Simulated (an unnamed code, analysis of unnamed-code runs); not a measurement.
# Hyperfine coupling of the H centre (neutral interstitial F) in BaF2 (PBE), part 2 of 2

Aim: the hyperfine coupling of the H centre (neutral interstitial F) in BaF2, to be set beside the measurement. Set-up: PBE, 96-site cell, PBE lattice, 520 eV, k: the single point 1/4 1/4 1/4 then 2x2x2 shifted 0.5 0.5 0.5. The model is a cell of 96 host atoms with 1 F put in. The isotropic coupling follows from the spin density at the nucleus, the nuclear g-factor and the total spin. This set-up takes another basis size than the usual one.

unnamed code; PBE, 96-site cell, PBE lattice, 520 eV, k: the single point 1/4 1/4 1/4 then 2x2x2 shifted 0.5 0.5 0.5.

So far: Set-up; Relaxation, charge 0.

## Step 2: Relaxation, charge 0 (continued)

Level of this step: plane-wave PAW DFT, PBE; relaxation of all atoms of a defect supercell (unnamed code).

The steps of the relaxation:

| step | energy less that of the first step (eV) | largest force component (eV/Å) |
| --- | --- | --- |
| 1 | 0.0000 | 0.8407 |
| 2 | -0.1802 | 0.4125 |
| 3 | -0.3941 | 0.0686 |
| 4 | -0.4126 | 0.0463 |
| 5 | -0.4189 | 0.0229 |
| 6 | -0.4198 | 0.0096 |

The run keeps the 6 symmetry operations that it works with, so distortions that break them were not tested.

The atoms that moved most (Å):

| atom | dx | dy | dz | length |
| --- | --- | --- | --- | --- |
| F97 | -0.273 | -0.273 | -0.273 | 0.472 |
| F12 | -0.203 | -0.203 | -0.203 | 0.351 |
| F7 | 0.081 | -0.107 | 0.081 | 0.157 |
| F8 | 0.081 | 0.081 | -0.107 | 0.157 |
| F6 | -0.107 | 0.081 | 0.081 | 0.157 |
| Ba85 | 0.043 | 0.043 | 0.043 | 0.074 |
| F54 | -0.067 | 0.003 | 0.003 | 0.067 |
| F31 | 0.003 | -0.067 | 0.003 | 0.067 |

Neighbours of F97 at the end:

| atom | distance (Å) |
| --- | --- |
| F12 | 2.083 |
| F6 | 2.722 |
| F7 | 2.722 |
| F8 | 2.722 |
| Ba16 | 2.830 |
| Ba50 | 2.830 |
| Ba27 | 2.830 |
| F11 | 3.024 |
| F10 | 3.024 |
| F9 | 3.024 |

Read from the output:

```yaml
free_energy: -243122.6073 eV
total_moment: 1 μB
integral_of_the_absolute_spin_density: 1.082 μB
spin_contamination: 0.002297
```

The relaxation ends 4.3 meV an atom lower, with a largest force component of 0.0096 eV/Å.

## Step 3: Contact spin densities

The relaxed structure is kept, and the final numbers are taken at the final level and k-points.

This step: plane-wave PAW DFT, PBE; single point of a defect supercell.

Input file point/input.yaml:

```yaml
crystal:
  lattice:
    - [12.49342657, 0.0, 0.0]
    - [0.0, 12.49342657, 0.0]
    - [0.0, 0.0, 12.49342657]
  atoms:
    - { symbol: Ba, position: [0.00149892, 0.00149892, 0.00149892] }
    - { symbol: Ba, position: [0.00210508, 0.252042512, 0.252042512] }
[... 3 atom lines left out ...]
    - { symbol: F, position: [0.116405475, 0.381444414, 0.381444414] }
    - { symbol: F, position: [0.381444414, 0.116405475, 0.381444414] }
    - { symbol: F, position: [0.381444414, 0.381444414, 0.116405475] }
[... 3 atom lines left out ...]
    - { symbol: F, position: [0.374942098, 0.374942098, 0.374942098] }
[... 3 atom lines left out ...]
    - { symbol: Ba, position: [0.246332417, 0.246332417, 0.500498574] }
[... 3 atom lines left out ...]
    - { symbol: F, position: [0.37521199, 0.37521199, 0.619661123] }
[... 6 atom lines left out ...]
    - { symbol: Ba, position: [0.246332417, 0.500498574, 0.246332417] }
[... 3 atom lines left out ...]
    - { symbol: F, position: [0.37521199, 0.619661123, 0.37521199] }
[... 18 atom lines left out ...]
    - { symbol: Ba, position: [0.500498574, 0.246332417, 0.246332417] }
[... 3 atom lines left out ...]
    - { symbol: F, position: [0.619661123, 0.37521199, 0.37521199] }
[... 30 atom lines left out ...]
    - { symbol: Ba, position: [0.503442733, 0.503442733, 0.503442733] }
[... 11 atom lines left out ...]
    - { symbol: F, position: [0.278682582, 0.278682582, 0.278682582] }
basis:
  ecutwfc: 520
  xc_grid: 2
hamiltonian:
  xc: pbe
kpoints:
  mp_grid: { grid: [2, 2, 2], shift: [0.5, 0.5, 0.5] }
magnetization:
  spin_polarized: true
  initial_magnetization: 1
  spin_locking: { lock_magnetization: hard }
scf:
  occupations: { method: fermi_dirac, width: 0.01 }
  max_iter: 120
output:
  forces: true
  efg: {}
  eigenvalues: true
checkpoint:
  read: "../relax.run"
```

The run is started by

```bash
$ dft run input.yaml --threads 4 --pin off --max-ram 7536MiB --backend cpu --events-out ev --progress --plain --runs-dir out
```

Numbers of over 12 decimals in the logs are rounded to 6 here.

What it wrote:

```text
[...]
Ba: output.efg is read without spin–orbit coupling, which moves field gradients at and beside such atoms by some per cent and up to a factor of two; PAW files take it under magnetization.noncollinear and magnetization.spin_orbit
[...]
Crystal: 97 atoms, lattice volume = 1950.045 Å³
Basis set: ecut = 520 eV, 52515 PW (Γ), exchange–correlation on 192×192×192 points (8 copies of the dense FFT grid, shifted against one another)
Bands: 485, of which v1, the nominal top of the filled ones, is band 388 counted from 1 (387 counted from 0)
Symmetry: 6 space group operations
[...]
k-points: 2 of 8 (time reversal used)
[...]
Starting moments: Σ|m| = 1 μB on 97 of 97 sites; this step starts from the density that it was given
[...]
iter 1 solved again at ethr=1.03e-8 eV; its pass at ethr=3.10e-3 eV (dr2=8.01e-5 eV) is discarded
[...]
atom  12  F  V_zz =   +17.925831   η = 0.0000   by run symmetry: allowed
[...]
atom  16  Ba V_zz =    -3.587030   η = 0.0058   by run symmetry: allowed
[...]
atom  27  Ba V_zz =    -3.587030   η = 0.0058   by run symmetry: allowed
[...]
atom  31  F  V_zz =    +0.519738   η = 0.0148   by run symmetry: allowed
[...]
atom  50  Ba V_zz =    -3.587030   η = 0.0058   by run symmetry: allowed
[...]
atom  54  F  V_zz =    +0.519738   η = 0.0148   by run symmetry: allowed
[...]
atom  97  F  V_zz =   +27.826933   η = 0.0000   by run symmetry: allowed
[...]
--- Band table (eV) ---
[...]
[... further k-points left out ...]
[key lines of the parts left out:]
SCF converged after 6 iterations
Magnetization: 1.0000 μB (388.0000 up, 387.0000 down)
Free energy (F): -243122.606825 eV
Fermi energy:    3.225093 (↑ 6.541487, ↓ 3.224832) eV
```

It took 8 min on 4 threads of Arm Neoverse V2, shared host; peak memory 6.7 GiB; 31 min of CPU time.

This step gave:

```yaml
free_energy: -243122.6068 eV
total_moment: 1 μB
integral_of_the_absolute_spin_density: 1.082 μB
spin_contamination: 0.002300
```

The largest moments in the atoms' spheres: F97 0.51, F12 0.35, F5 0.02, F10 0.02, F9 0.02, F11 0.02 μB.

Contact couplings A = (2/3) μ0 ge μB gN μN ρs / (2S h), for each element's most abundant magnetic isotope:

| atom | isotope | distance from the centre (Å) | contact spin density (e/Å³) | A (MHz) |
| --- | --- | --- | --- | --- |
| F12 | 19F | 0.80 | 0.432 | 269.1 |
| F97 | 19F | 1.28 | 0.334 | 208.4 |
| Ba16 | 137Ba | 2.60 | -0.0860 | -6.4 |
| Ba27 | 137Ba | 2.60 | -0.0860 | -6.4 |
| Ba50 | 137Ba | 2.60 | -0.0860 | -6.4 |
| F9 | 19F | 3.84 | 0.00790 | 4.9 |
| F10 | 19F | 3.84 | 0.00790 | 4.9 |
| F11 | 19F | 3.84 | 0.00790 | 4.9 |
| F89 | 19F | 6.21 | 0.00776 | 4.8 |
| F5 | 19F | 4.58 | 0.00768 | 4.8 |

## Step 4: What came out

```json
{
 "19F on the interstitial side, contact part": "208.4 MHz",
 "19F on the lattice side, contact part": "269.1 MHz",
 "integral of the absolute spin density": "1.08 μB",
 "time of the whole chain": "23 min on 4 threads"
}
```

What this shows: 19F on the interstitial side, contact part: computed 208.4 MHz, measured 742.7 MHz; 534.3 MHz (72 %) below the measurement. 19F on the lattice side, contact part: computed 269.1 MHz, measured 689.4 MHz; 420.3 MHz (61 %) below the measurement. Only the isotropic (Fermi contact) part is computed, with core polarisation; no vibrational averaging.

[Logs are printed without paths, hosts, clocks, repeated set-up lines and the standing remarks that a program may print on its own settings, such as how far it seeks lower states.]

[Hosts, paths, dates, database ids (printed as entryN), source tags and the programs' standing remarks are cut or masked in the printed files.]

[For some hosts the program warned that the k-mesh of the response run may be too coarse for force constants and the static dielectric constant; such warnings are not shown here.]
